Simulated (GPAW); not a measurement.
# Second-order optical response of AgI

How strongly does AgI double the frequency of light? The cell comes from an older database entry, whose edges can differ from later determinations, mostly by under a per cent.

Method: DFT, PBE, plane-wave PAW (GPAW data sets), scalar-relativistic, independent-particle second-harmonic generation, in GPAW 26.7.0.

This is a report of a sequence of runs, with most program output left out.

The database entry behind the starting cell differs from later determinations by our own check (about 0.3 % short), so it need not match the best structure at ambient conditions.

## Step 1: Set-up

Symmetry: F-43m, No. 216, cubic system. The conventional cell has a = 6.473 Å, b = 6.473 Å, c = 6.473 Å, α = 90.00°, β = 90.00°, γ = 90.00°. Nearest to I lie 4 Ag at 2.80 Å. Nearest to Ag lie 4 I at 2.80 Å. Farther neighbours and most contacts between anions are not listed.

Coordinates:

```
I Ag
1.0
     0.00000    3.23650    3.23650
     3.23650    0.00000    3.23650
     3.23650    3.23650    0.00000
I Ag
1 1
Direct
  0.75000 0.75000 0.75000
  0.00000 0.00000 0.00000
```

## Step 2: Ground state

The self-consistent density comes first; it also tells whether there is a gap, which decides the occupations and the need for a Drude term.

This step: DFT, PBE, plane-wave PAW (GPAW data sets), scalar-relativistic, ground state (GPAW 26.7.0).

Input file gs.py:

```python
from ase import Atoms
from ase.dft.bandgap import bandgap
from gpaw import GPAW, PW, FermiDirac

atoms = Atoms(['I', 'Ag'],
              cell=[[0.000000000000, 3.236500000000, 3.236500000000],
                    [3.236500000000, 0.000000000000, 3.236500000000],
                    [3.236500000000, 3.236500000000, 0.000000000000]],
              scaled_positions=[[0.750000000000, 0.750000000000, 0.750000000000],
                                [0.000000000000, 0.000000000000, 0.000000000000]],
              pbc=[True, True, True])
atoms.calc = GPAW(mode=PW(500), xc='PBE', kpts={'size': (6, 6, 6), 'gamma': True},
                  occupations=FermiDirac(0.05), maxiter=150, txt='gs.txt')
print('energy (eV)', atoms.get_potential_energy())
print('Fermi level (eV)', atoms.calc.get_fermi_level())
print('valence electrons', atoms.calc.get_number_of_electrons())
print('gap (eV)', bandgap(atoms.calc, output=None)[0])
print('direct gap (eV)', bandgap(atoms.calc, direct=True, output=None)[0])
atoms.calc.write('gs.gpw')
```

Run with:

```sh
> OMP_NUM_THREADS=1 python gs.py
```

The job ended after 6.8 s (1 thread of Arm Neoverse V2, shared host; peak memory 0.15 GiB).

Numbers from this step:

| Property | Result |
| --- | --- |
| energy | -4.848 eV |
| Fermi energy | 3.856 eV |
| gap on the k-mesh | 1.337 eV |
| direct gap on the mesh | 1.337 eV |
| electrons | 24 |

There is a gap, 1.34 eV on this mesh (points off the mesh can give less).

## Step 3: Momentum matrix elements

First the matrix elements, on the mesh without point-group folding.

This step: DFT, PBE, plane-wave PAW (GPAW data sets), scalar-relativistic, bands at fixed density, momentum matrix elements (GPAW 26.7.0).

Input file nlo.py:

```python
from ase.dft.bandgap import bandgap
from gpaw import GPAW, FermiDirac
from gpaw.nlopt.matrixel import make_nlodata

calc = GPAW('gs.gpw').fixed_density(kpts={'size': (8, 8, 8), 'gamma': False}, nbands=30, convergence={'bands': 24},
                                    occupations=FermiDirac(0.001), symmetry={'point_group': False, 'time_reversal': True}, txt='nlo.txt')
print('gap (eV)', bandgap(calc, output=None)[0])
print('direct gap (eV)', bandgap(calc, direct=True, output=None)[0])
print('top band over the Fermi level (eV)', min(calc.get_eigenvalues(kpt=k)[23] for k in range(len(calc.get_ibz_k_points()))) - calc.get_fermi_level())
calc.write('nlo.gpw', mode='all')
make_nlodata('nlo.gpw', ni=0, nf=24).write('mml.npz')
```

Run with:

```sh
> OMP_NUM_THREADS=1 python nlo.py
```

The job ended after 2.5 min (1 thread; peak memory 0.49 GiB).

This step gave:

```
direct gap on the mesh : 1.578 eV
```

## Step 4: Second-harmonic generation

χ(2) couples two photons to one and vanishes in a crystal with a centre of inversion.

This step: DFT, PBE, plane-wave PAW (GPAW data sets), scalar-relativistic, independent-particle second-harmonic generation (GPAW 26.7.0).

Input file shg.py:

```python
import numpy as np
from gpaw.mpi import world
from gpaw.nlopt.basic import NLOData
from gpaw.nlopt.shg import get_shg

nlodata = NLOData.load('mml.npz', comm=world)
w = np.linspace(0.05, 6, 121)
for pol in ['xyz']:
    x = get_shg(nlodata, freqs=w, eta=0.05, pol=pol, eshift=0, gauge='lg', out_name=f'shg_{pol}.npy')
    np.savetxt(f'shg_{pol}.txt', np.c_[w, x[1].real * 1e12, x[1].imag * 1e12], fmt='%.5g', header='eV, Re and Im chi(2) in pm/V')
```

Run with:

```sh
> OMP_NUM_THREADS=1 python shg.py
```

Wall time 18 s (1 thread); peak memory 0.1 GiB.

Read-outs, printed or worked out from the files:

| Quantity | Value |
| --- | --- |
| largest chi(2) component at low energy | 21.59 pm/V |
| largest chi(2) at a resonance | 409.5 pm/V |

Table of |χ(2)(−2ω;ω,ω)|, xyz by pump photon energy:

```csv
pump photon energy (eV),"|χ(2)(−2ω;ω,ω)|, xyz (pm/V)"
0.25,22.5
0.50,26.1
0.75,39.0
1.00,43.8
1.25,41.2
1.50,61.4
1.75,66.0
2.00,82.6
2.25,61.5
2.50,69.8
2.75,131
3.00,107
3.25,243
3.50,263
3.75,57.5
4.00,113
4.25,80.9
4.50,70.4
4.75,30.1
5.00,97.7
5.25,42.4
5.50,47.2
5.75,50.1
6.00,31.7
```

## Step 5: Shift current

The shift current is the intrinsic part of the bulk photovoltaic effect.

This step: DFT, PBE, plane-wave PAW (GPAW data sets), scalar-relativistic, independent-particle shift current (GPAW 26.7.0).

Input file shift.py:

```python
import numpy as np
from gpaw.mpi import world
from gpaw.nlopt.basic import NLOData
from gpaw.nlopt.shift import get_shift

nlodata = NLOData.load('mml.npz', comm=world)
w = np.linspace(0.0, 8, 121)
for pol in ['xyz']:
    x = get_shift(nlodata, freqs=w, eta=0.2, pol=pol, eshift=0, Etol=0.01, out_name=f'shift_{pol}.npy')
    np.savetxt(f'shift_{pol}.txt', np.c_[w, x[1].real * 1e6], fmt='%.5g', header='eV, sigma in uA/V^2')
```

Run with:

```sh
> OMP_NUM_THREADS=1 python shift.py
```

It took 1.1 s on 1 thread; peak memory 0.1 GiB.

Read-outs, printed or worked out from the files:

```
largest shift conductivity in size : 30.26 uA/V²
```

The shift-current conductivity, xyz by photon energy:

photon energy (eV), shift-current conductivity, xyz (uA/V²) and a bar:
```
      0.0        0.0 
      0.5        0.1 
      1.0        0.2 
      1.5        0.5 #
      2.0        1.1 #
      2.5        1.6 ##
      3.0        3.3 ####
      3.5        4.2 ####
      4.0        5.4 ######
      4.5        5.6 ######
      5.0        6.5 #######
      5.5       12.6 #############
      6.0       28.1 ##############################
      6.5       15.1 ################
      7.0       23.9 ##########################
      7.5       13.5 ##############
      8.0        5.5 ######
```

## Step 6: Results

```yaml
largest_chi_2_component_at_low_energy_second_harmonic_generation_xyz: 21.6 pm/V
largest_shift_conductivity_in_size_shift_current: 30.3 uA/V²
```

**Reading.** The largest component at low energy is 21.6 pm/V; the highest resonance of the components run reaches 410 pm/V on the program's fine grid, a height that hangs on mesh and broadening. Heights and fine structure depend on the k-mesh and the broadening typed. These are independent-particle sums without local fields or excitons, and a gap that is too small makes χ(2) too large. Spin-orbit coupling is left out although heavy atoms are present. Second-order sums converge slowly in k, and this mesh is coarse, so single components can be off by a large factor.

[Machine, clock and banner lines and Python warnings are left out of the logs.]

[Logs are printed without paths, hosts, clocks, repeated set-up lines and the standing remarks that a program may print on its own settings, such as how far it seeks lower states.]

[Hosts, paths, dates, database ids (printed as entryN), source tags and the programs' standing remarks are cut or masked in the printed files.]
